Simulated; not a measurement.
**Charge state −1 of V_K (site 1) in K2MoO4 (C2/m)**

Aim: the structure, spin and electronic states of V_K (site 1) in K2MoO4 (C2/m) with charge −1. The model is a cell of 56 host atoms with 1 K taken out.

Calculated with an electronic-structure code; plane-wave PAW DFT, PBEsol; relaxation and single points of a defect supercell at fixed charge in a uniform background.

## Step 1: Set-up

The cell holds 55 atoms: 15 K, 8 Mo and 32 O. Its edges and angles: a = 9.638 Å, b = 11.282 Å, c = 13.703 Å, α = 44.1°, β = 91.4°, γ = 81.4°. It derives from K2MoO4 (space group C2/m). Nearest the centre at fractional (0.296, 0.453, 0.704): O41 at 2.65 Å, O37 at 2.75 Å, O25 at 2.75 Å, O45 at 2.75 Å, O35 at 2.91 Å, O28 at 2.91 Å, O51 at 3.20 Å, O48 at 3.20 Å. The cell carries charge −1.

Known beforehand: the electronic dielectric constant, (2.71, 2.75, 2.72), and the static one, principal values (5.40, 6.49, 13.84), from a response run on this crystal (DFPT, PBEsol) at that run's own cell.

The cell's shortest repeat is 9.6 Å.

## Step 2: Geometry, PBEsol

Random displacements of about 0.05 Å break the site symmetry at the start, so that the relaxation can reach a distorted minimum if there is one. Forces are taken at one point at (¼, ¼, ¼). The cell holds 1 electron more than the neutral one, with a uniform background that keeps it neutral on the whole.

qm1.relax/input.yaml reads:

```yaml
crystal:
  lattice:
    - [-3.24276049, 6.0559037, 6.76040207]
    - [9.04886798, 0.0, 6.73828767]
    - [12.29162847, 6.0559037, -0.0221144]
  atoms:
    - { symbol: K, position: [0.13761593, 0.62723073, 0.36238407] }
    - { symbol: K, position: [0.13761593, 0.62723073, 0.86238407] }
    - { symbol: K, position: [0.63761593, 0.12723073, 0.36238407] }
    - { symbol: K, position: [0.63761593, 0.12723073, 0.86238407] }
    - { symbol: K, position: [0.36238407, 0.87276927, 0.13761593] }
    - { symbol: K, position: [0.36238407, 0.87276927, 0.63761593] }
    - { symbol: K, position: [0.86238407, 0.37276927, 0.13761593] }
    - { symbol: K, position: [0.86238407, 0.37276927, 0.63761593] }
    - { symbol: K, position: [0.20372179, 0.04731594, 0.29627821] }
    - { symbol: K, position: [0.20372179, 0.04731594, 0.79627821] }
    - { symbol: K, position: [0.70372179, 0.54731594, 0.29627821] }
    - { symbol: K, position: [0.70372179, 0.54731594, 0.79627821] }
    - { symbol: K, position: [0.29627821, 0.45268406, 0.20372179] }
    - { symbol: K, position: [0.29627821, 0.45268406, 0.70372179] }
    - { symbol: K, position: [0.79627821, 0.95268406, 0.20372179] }
    - { symbol: K, position: [0.79627821, 0.95268406, 0.70372179] }
    - { symbol: Mo, position: [0.47504714, 0.29941831, 0.02495286] }
    - { symbol: Mo, position: [0.47504714, 0.29941831, 0.52495286] }
    - { symbol: Mo, position: [0.97504714, 0.79941831, 0.02495286] }
    - { symbol: Mo, position: [0.97504714, 0.79941831, 0.52495286] }
    - { symbol: Mo, position: [0.02495286, 0.20058169, 0.47504714] }
    - { symbol: Mo, position: [0.02495286, 0.20058169, 0.97504714] }
    - { symbol: Mo, position: [0.52495286, 0.70058169, 0.47504714] }
    - { symbol: Mo, position: [0.52495286, 0.70058169, 0.97504714] }
    - { symbol: O, position: [0.41436176, 0.51096924, 0.34694589] }
    - { symbol: O, position: [0.41436176, 0.51096924, 0.84694589] }
    - { symbol: O, position: [0.91436176, 0.01096924, 0.34694589] }
    - { symbol: O, position: [0.91436176, 0.01096924, 0.84694589] }
    - { symbol: O, position: [0.34694589, 0.72772311, 0.41436176] }
    - { symbol: O, position: [0.34694589, 0.72772311, 0.91436176] }
    - { symbol: O, position: [0.84694589, 0.22772311, 0.41436176] }
    - { symbol: O, position: [0.84694589, 0.22772311, 0.91436176] }
    - { symbol: O, position: [0.08563824, 0.98903076, 0.15305411] }
    - { symbol: O, position: [0.08563824, 0.98903076, 0.65305411] }
    - { symbol: O, position: [0.58563824, 0.48903076, 0.15305411] }
    - { symbol: O, position: [0.58563824, 0.48903076, 0.65305411] }
    - { symbol: O, position: [0.15305411, 0.77227689, 0.08563824] }
    - { symbol: O, position: [0.15305411, 0.77227689, 0.58563824] }
    - { symbol: O, position: [0.65305411, 0.27227689, 0.08563824] }
    - { symbol: O, position: [0.65305411, 0.27227689, 0.58563824] }
    - { symbol: O, position: [0.13656592, 0.22467252, 0.36343408] }
    - { symbol: O, position: [0.13656592, 0.22467252, 0.86343408] }
    - { symbol: O, position: [0.63656592, 0.72467252, 0.36343408] }
    - { symbol: O, position: [0.63656592, 0.72467252, 0.86343408] }
    - { symbol: O, position: [0.36343408, 0.27532748, 0.13656592] }
    - { symbol: O, position: [0.36343408, 0.27532748, 0.63656592] }
    - { symbol: O, position: [0.86343408, 0.77532748, 0.13656592] }
    - { symbol: O, position: [0.86343408, 0.77532748, 0.63656592] }
    - { symbol: O, position: [0.47534799, 0.14239928, 0.02465201] }
    - { symbol: O, position: [0.47534799, 0.14239928, 0.52465201] }
    - { symbol: O, position: [0.97534799, 0.64239928, 0.02465201] }
    - { symbol: O, position: [0.97534799, 0.64239928, 0.52465201] }
    - { symbol: O, position: [0.02465201, 0.35760072, 0.47534799] }
    - { symbol: O, position: [0.02465201, 0.35760072, 0.97534799] }
    - { symbol: O, position: [0.52465201, 0.85760072, 0.47534799] }
    - { symbol: O, position: [0.52465201, 0.85760072, 0.97534799] }
  supercell: [1, 1, 1]
  defects: [{ vacancy: 13 }]
total_charge: -1
basis:
  ecutwfc: 420
  xc_grid: 2
hamiltonian:
  xc: pbesol
kpoints:
  mp_grid: { grid: [1, 1, 1], shift: [0.25, 0.25, 0.25] }
scf:
  occupations: { method: fixed }
  max_iter: 60
output:
  forces: true
  charged_corrections:
    epsilon: [2.71, 2.75, 2.72]
    static_epsilon: [[6.43, 0.0, -0.24], [0.0, 13.84, 0.0], [-0.24, 0.0, 5.46]]
relax:
  f_tol: 0.02
  max_steps: 80
  random_displacement: { amplitude: 0.05, seed: 2059 }
checkpoint:
  write: "../qm1.relax.run"
  compress: false
  write_wavefunctions: true
  write_every: 100000
```

The run is started by

```console
> dft run input.yaml --threads 4 --pin off --max-ram 7536MiB --backend cpu --events-out ev --progress --plain --runs-dir out
```

Numbers of over 12 decimals in the logs are rounded to 6 here.

What it wrote:

```text
[... repeated set-up lines and file paths are left out, and long positions are rounded to six places ...]
Engine: dft, aarch64-unknown-linux-gnu
Pseudopotentials: kind: paw
Pseudopotential: K, paw, valence charge 9, recommended cutoff 420 eV (normal), K.paw
Pseudopotential: Mo, paw, valence charge 14, recommended cutoff 420 eV (normal), Mo.paw
Pseudopotential: O, paw, valence charge 6, recommended cutoff 420 eV (normal), O.paw
Functional definition: PBEsol
  exchange = pbesol_x
  correlation = pbesol_c
Crystal: 55 atoms, lattice volume = 1005.578 Å³
Basis set: ecut = 420 eV, 19613 PW (Γ), exchange–correlation on 144×160×192 points (8 copies of the dense FFT grid, shifted against one another)
Bands: 275, of which v1, the nominal top of the filled ones, is band 220 counted from 1 (219 counted from 0)
Symmetry: 1 space group operations
k-points: 1
Non-local potential: K, projectors of the file, l = 0: 3, l = 1: 2, l = 2: 2
Non-local potential: Mo, projectors of the file, l = 0: 3, l = 1: 2, l = 2: 2, l = 3: 1
Non-local potential: O, projectors of the file, l = 0: 2, l = 1: 2, l = 2: 1
PAW form: soft (Blöchl's): semilocal exchange-correlation on the pseudo side does not see the compensation charge
PAW frozen core: K, regenerated for the run's functional, and the local potential with it (the file was generated under x = pbe(κ = 0.804, μ = 0.219515), c = pbe(β = 0.066725))
PAW frozen core: Mo, regenerated for the run's functional, and the local potential with it (the file was generated under x = pbe(κ = 0.804, μ = 0.219515), c = pbe(β = 0.066725))
PAW frozen core: O, regenerated for the run's functional, and the local potential with it (the file was generated under x = pbe(κ = 0.804, μ = 0.219515), c = pbe(β = 0.066725))
PAW one-centre angular grid: K, 110 points (default); XC on 64 Gauss nodes
PAW one-centre angular grid: Mo, 590 points (default); XC on 64 Gauss nodes
PAW one-centre angular grid: O, 110 points (default); XC on 64 Gauss nodes
Initial density: superposition of atomic densities (neutral atoms scaled as one to the charged cell's electrons: chi_scale 0, normalization atom), corrected by the library's trained network
Initial wavefunctions: pseudopotential atomic-orbital guess
Functional: x = pbesol(κ = 0.804, μ = 0.123457), c = pbesol(β = 0.046)
SCF iter   1: F=—  HF=-79895.631776 eV  |F-HF|=—  |Δ(HF+E_count)|=         —  Δρ=1.29e-2  dr2=1.35e0  ethr=1.77e-3  ⟨swp⟩=5.0  Hψ=875  notcnv=0  defer=52
preconditioner: auto → Resta (q_TF=auto, 2.377 Å⁻¹)  ε∞=3.9  [insulator: Δε(μ)=3.893 eV  Ē_g=12.791 eV  n_scr=232 (ndim 8)  ℏωp=21.8 eV  f_vac=0.131  ε∞_Penn≈3.9]
SCF iter   2: F=—  HF=-79895.306585 eV  |F-HF|=—  |Δ(HF+E_count)|=   3.25e-1  Δρ=4.55e-3  dr2=3.11e-1  ethr=3.06e-4  ⟨swp⟩=2.0  Hψ=470  notcnv=0  defer=52
SCF iter   3: F=—  HF=-79895.256428 eV  |F-HF|=—  |Δ(HF+E_count)|=   5.02e-2  Δρ=2.02e-3  dr2=5.16e-2  ethr=7.06e-5  ⟨swp⟩=2.0  Hψ=327  notcnv=0  defer=53
SCF iter   4: F=—  HF=-79895.250331 eV  |F-HF|=—  |Δ(HF+E_count)|=   6.10e-3  Δρ=9.35e-4  dr2=1.33e-2  ethr=1.17e-5  ⟨swp⟩=2.0  Hψ=309  notcnv=0  defer=53
SCF iter   5: F=—  HF=-79895.250020 eV  |F-HF|=—  |Δ(HF+E_count)|=   3.11e-4  Δρ=8.02e-4  dr2=7.94e-3  ethr=3.03e-6  ⟨swp⟩=2.0  Hψ=404  notcnv=0  defer=53
SCF iter   6: F=—  HF=-79895.249196 eV  |F-HF|=—  |Δ(HF+E_count)|=   8.24e-4  Δρ=1.38e-4  dr2=3.50e-4  ethr=1.81e-6  ⟨swp⟩=2.0  Hψ=431  notcnv=0  defer=53
SCF iter   7: F=—  HF=-79895.249366 eV  |F-HF|=—  |Δ(HF+E_count)|=   1.70e-4  Δρ=1.44e-4  dr2=2.45e-4  ethr=7.95e-8  ⟨swp⟩=2.0  Hψ=397  notcnv=0  defer=53
SCF iter   8: F=—  HF=-79895.249348 eV  |F-HF|=—  |Δ(HF+E_count)|=   1.75e-5  Δρ=4.23e-5  dr2=2.29e-5  ethr=5.57e-8  ⟨swp⟩=2.0  Hψ=395  notcnv=0  defer=53
SCF iter   9: F=-79895.249355 eV  HF=-79895.249355 eV  |F-HF|=2.43e-7  |Δ(HF+E_count)|=   6.24e-6  Δρ=1.56e-5  dr2=3.07e-6  ethr=2.27e-9  ⟨swp⟩=4.0  Hψ=713  notcnv=0
SCF 1 converged in 9 iterations: F = -79895.249355 eV  dr2 = 3.07e-6
  greatest PAW one-centre occupation: 0.999 electrons in one spin orbital (limit 2), on the Mo atom at site 21 (counted from 0), in its partial waves of l = 0
relax step   1: F+E_penalty+E_count = -79895.24935475 eV  Δ(F+E_penalty+E_count) = +0.000e0 eV  max|allowed force component| = 5.094e0 eV/Å  Δτ_max = 0.0000 Å  (9 SCF iters, dr2 threshold 1.00e-5 eV, accepted)
[... the SCF cycles and remarks between the steps are left out from here to the last step ...]
relax step   2: F+E_penalty+E_count = -79896.60070394 eV  Δ(F+E_penalty+E_count) = -1.351e0 eV  max|allowed force component| = 9.119e-1 eV/Å  Δτ_max = 0.1950 Å  (8 SCF iters, dr2 threshold 1.00e-4 eV, accepted)
relax step   3: F+E_penalty+E_count = -79896.80808608 eV  Δ(F+E_penalty+E_count) = -2.074e-1 eV  max|allowed force component| = 3.335e-1 eV/Å  Δτ_max = 0.2000 Å  (7 SCF iters, dr2 threshold 5.20e-5 eV, accepted)
relax step   4: F+E_penalty+E_count = -79896.83964217 eV  Δ(F+E_penalty+E_count) = -3.156e-2 eV  max|allowed force component| = 3.830e-2 eV/Å  Δτ_max = 0.0811 Å  (7 SCF iters, dr2 threshold 6.95e-6 eV, accepted)
SCF iter   1: F=—  HF=-79896.842298 eV  |F-HF|=—  |Δ(HF+E_count)|=         —  Δρ=1.14e-3  dr2=8.96e-3  ethr=4.20e-5  ⟨swp⟩=5.0  Hψ=566  notcnv=0  defer=53
SCF iter   2: F=—  HF=-79896.840961 eV  |F-HF|=—  |Δ(HF+E_count)|=   1.34e-3  Δρ=6.27e-4  dr2=2.22e-3  ethr=2.04e-6  ⟨swp⟩=2.0  Hψ=328  notcnv=0  defer=51
SCF iter   3: F=—  HF=-79896.840794 eV  |F-HF|=—  |Δ(HF+E_count)|=   1.67e-4  Δρ=3.57e-4  dr2=1.25e-3  ethr=5.04e-7  ⟨swp⟩=2.0  Hψ=402  notcnv=0  defer=44
SCF iter   4: F=—  HF=-79896.840618 eV  |F-HF|=—  |Δ(HF+E_count)|=   1.76e-4  Δρ=6.67e-5  dr2=4.65e-5  ethr=2.84e-7  ⟨swp⟩=2.0  Hψ=384  notcnv=0  defer=43
SCF iter   5: F=—  HF=-79896.840860 eV  |F-HF|=—  |Δ(HF+E_count)|=   2.42e-4  Δρ=4.47e-5  dr2=2.28e-5  ethr=1.06e-8  ⟨swp⟩=2.0  Hψ=403  notcnv=0  defer=43
SCF iter   6: F=—  HF=-79896.840858 eV  |F-HF|=—  |Δ(HF+E_count)|=   1.62e-6  Δρ=1.73e-5  dr2=3.16e-6  ethr=5.18e-9  ⟨swp⟩=2.0  Hψ=391  notcnv=0  defer=43
SCF iter   7: F=—  HF=-79896.840860 eV  |F-HF|=—  |Δ(HF+E_count)|=   1.42e-6  Δρ=5.15e-6  dr2=3.18e-7  ethr=7.18e-10  ⟨swp⟩=2.0  Hψ=328  notcnv=0  defer=43
SCF iter   8: F=—  HF=-79896.840860 eV  |F-HF|=—  |Δ(HF+E_count)|=   1.78e-7  Δρ=3.80e-6  dr2=1.61e-7  ethr=2.27e-11  ⟨swp⟩=4.0  Hψ=815  notcnv=0
SCF iter   9: F=-79896.840860 eV  HF=-79896.840860 eV  |F-HF|=1.08e-8  |Δ(HF+E_count)|=   1.05e-8  Δρ=6.71e-7  dr2=5.81e-9  ethr=2.27e-11  ⟨swp⟩=3.0  Hψ=708  notcnv=0
SCF 5 converged in 9 iterations: F = -79896.840860 eV  dr2 = 5.81e-9
relax step   5: F+E_penalty+E_count = -79896.84085999 eV  Δ(F+E_penalty+E_count) = -1.218e-3 eV  max|allowed force component| = 9.797e-3 eV/Å  Δτ_max = 0.0260 Å  (9 SCF iters, accepted)
NSCF: frozen V_eff on 1 k-points
the band table was solved once a step of the walk had ended and its energy, with any forces and stress, was formed, with the checks that follow a solve (1162 applications of the Hamiltonian). They found nothing against the state; [...]
SCF converged after 9 iterations
Free energy (F): -79896.840860 eV
Harris-Foulkes:  -79896.840860 eV  (|F-HF|=1.08e-8)
Internal energy: -79896.840860 eV  (E = F + TS)
E sigma→0 (E₀):  -79896.840860 eV
Fermi energy:    3.217620 eV
--- Per-component energies (eV) ---
  E_band       = -4281.622689
  E_kinetic    = 12900.839398
  E_local      = -36972.398291  (includes V_loc(G=0)·N_el)
  E_nonlocal   = 2892.355508
  E_hartree    = 13443.759418
  E_xc         = -5785.087167
  E_vxc        = -7261.630336  (∫ρ·V_xc dr)
  E_paw        = -41438.969488  (= ΣΔE_a)
  E_vpaw       = -2728.385512  (= ΣTr[D̂ρ^β])
  E_aug_tail   = 0.078560  (compensation charges beyond the density's cutoff)
  E_ewald      = -24941.840683
  E_core_change = 4.421885  (= ΣΔE_core)
  E_smearing   = -0.000000  (= −TS)
  E_closure    = 0.000000  (closes the sum)
  E_deformation_potential = -12.674936  (in the stress; not in F)
  Σ components = -79896.840860   (vs F -79896.840860, Δ=0.00e0)
--- Forces (eV/Å), atoms counted from 1 ---
  atom   1  K     -0.00369578     0.00207291    -0.00093762
  atom   2  K      0.00176319    -0.00106796    -0.00109451
  [... 16 atoms left out ...]
  atom  19  Mo     0.00301275    -0.00641391    -0.00555068
  [... 2 atoms left out ...]
  atom  22  Mo    -0.00215870     0.00601170     0.00223023
  [... 2 atoms left out ...]
  atom  25  O     -0.00460742     0.00264429    -0.00071278
  [... 2 atoms left out ...]
  atom  28  O     -0.00154467     0.00140104     0.00202209
  [... 6 atoms left out ...]
  atom  35  O      0.00189663    -0.00389157     0.00047950
  [... 1 atom left out ...]
  atom  37  O      0.00081793     0.00239077    -0.00255816
  [... 3 atoms left out ...]
  atom  41  O      0.00303160    -0.00107269     0.00140337
  [... 3 atoms left out ...]
  atom  45  O      0.00081452     0.00066602    -0.00356867
  [... 2 atoms left out ...]
  atom  48  O      0.00322759    -0.00049922     0.00155573
  [... 2 atoms left out ...]
  atom  51  O      0.00105520     0.00166469     0.00342055
  [... 4 atoms left out ...]
  max |Σ_I F_I| component: 2.00e-5 eV/Å
--- Charged-cell corrections in eV (Makov–Payne, q = -1.000 e, ε = [[6.430, 0.000, -0.240], [0.000, 13.840, 0.000], [-0.240, 0.000, 5.460]]) ---
  F (periodic)     = -79896.840860  (uncorrected; the corrections below are reported, never added to it)
  E_corr1          = +0.250368  (monopole, q²α_M/2ε̄L, of the cell on which ε is isotropic)
  F Makov-Payne    = -79896.590492  (F + E_corr1; no measured alignment; for a localised charge, not one spread in a band: unchecked)
  no potential alignment in this run, which stands beside a crystal: run the host's input off dft write-host-input, and read the two finished runs by dft place-levels (neither reads a slab, a wire or a sheet, whose cell leaves a vacuum)
--- Band table (eV) ---
  k-point 0: bands = ["-57.0082", "-57.0073", "-56.9154", "-56.8846", [... 267 left out ...] "11.6052", "11.6953", "11.7414", "11.7691"]
--- Relaxed structure (5 steps of the walk, 5 accepted, 0 SCFs on fresh bases) ---
  F+E_penalty+E_count = -79896.84085999 eV   max|allowed force component| = 9.797e-3 eV/Å
  atoms:
    - { symbol: K, position: [0.155807, 0.602647, 0.400956] }
    - { symbol: K, position: [0.143376, 0.618300, 0.856097] }
    [... 16 atoms left out ...]
    - { symbol: Mo, position: [0.974320, 0.803157, 0.522613] }
    [... 2 atoms left out ...]
    - { symbol: Mo, position: [0.530096, 0.703471, 0.471641] }
    [... 2 atoms left out ...]
    - { symbol: O, position: [0.425824, 0.508875, 0.848127] }
    [... 2 atoms left out ...]
    - { symbol: O, position: [0.353911, 0.739311, 0.402054] }
    [... 6 atoms left out ...]
    - { symbol: O, position: [0.595905, 0.493015, 0.648223] }
    [... 1 atom left out ...]
    - { symbol: O, position: [0.152723, 0.785072, 0.572553] }
    [... 3 atoms left out ...]
    - { symbol: O, position: [0.130637, 0.211101, 0.872947] }
    [... 3 atoms left out ...]
    - { symbol: O, position: [0.365273, 0.260616, 0.632438] }
    [... 2 atoms left out ...]
    - { symbol: O, position: [0.484098, 0.131334, 0.038315] }
    [... 2 atoms left out ...]
    - { symbol: O, position: [0.964007, 0.651713, 0.517987] }
    [... 4 atoms left out ...]
```

Run time: 58 s. Hardware: 4 threads of Arm Neoverse V2, shared host; peak memory 1.9 GiB; 3.7 min of CPU time.

Step by step:

| step | energy less that of the first step (eV) | largest force component (eV/Å) |
| --- | --- | --- |
| 1 | 0.0000 | 5.0940 |
| 2 | -1.3513 | 0.9119 |
| 3 | -1.5587 | 0.3335 |
| 4 | -1.5903 | 0.0383 |
| 5 | -1.5915 | 0.0098 |

The atoms that moved most (Å, from the sites as typed, ahead of the random displacement, the mean shift of all atoms taken out):

```csv
atom,dx,dy,dz,length
K1,0.200,0.343,-0.048,0.400
K4,0.187,-0.309,-0.051,0.365
O45,-0.183,-0.015,-0.091,0.205
K2,-0.170,-0.004,-0.025,0.172
O49,-0.160,-0.008,0.039,0.165
O48,0.047,0.135,-0.020,0.144
O28,-0.062,-0.033,0.121,0.140
O41,0.020,0.021,-0.136,0.139
```

The largest force component ends at 0.0098 eV/Å, within the tolerance of 0.02 eV/Å. The energy fell by 1.59 eV, counted from the randomly displaced start.

Neighbours of the ideal centre at the end:

```csv
atom,distance (Å)
O41,2.785
O25,2.791
O37,2.802
O45,2.956
O35,3.022
O28,3.049
K1,3.294
O51,3.318
K4,3.330
O48,3.344
```

(Part 1 of 2 ends here.)

[Logs are printed without paths, hosts, clocks, repeated set-up lines and the standing remarks that a program may print on its own settings, such as how far it seeks lower states.]

[Hosts, paths, dates, database ids (printed as entryN), source tags and the programs' standing remarks are cut or masked in the printed files.]

[A defect's name tells the site on which it was built; relaxed atoms can leave that site.]

[For some hosts the program warned that the k-mesh of the response run may be too coarse for force constants and the static dielectric constant; such warnings are not shown here.]
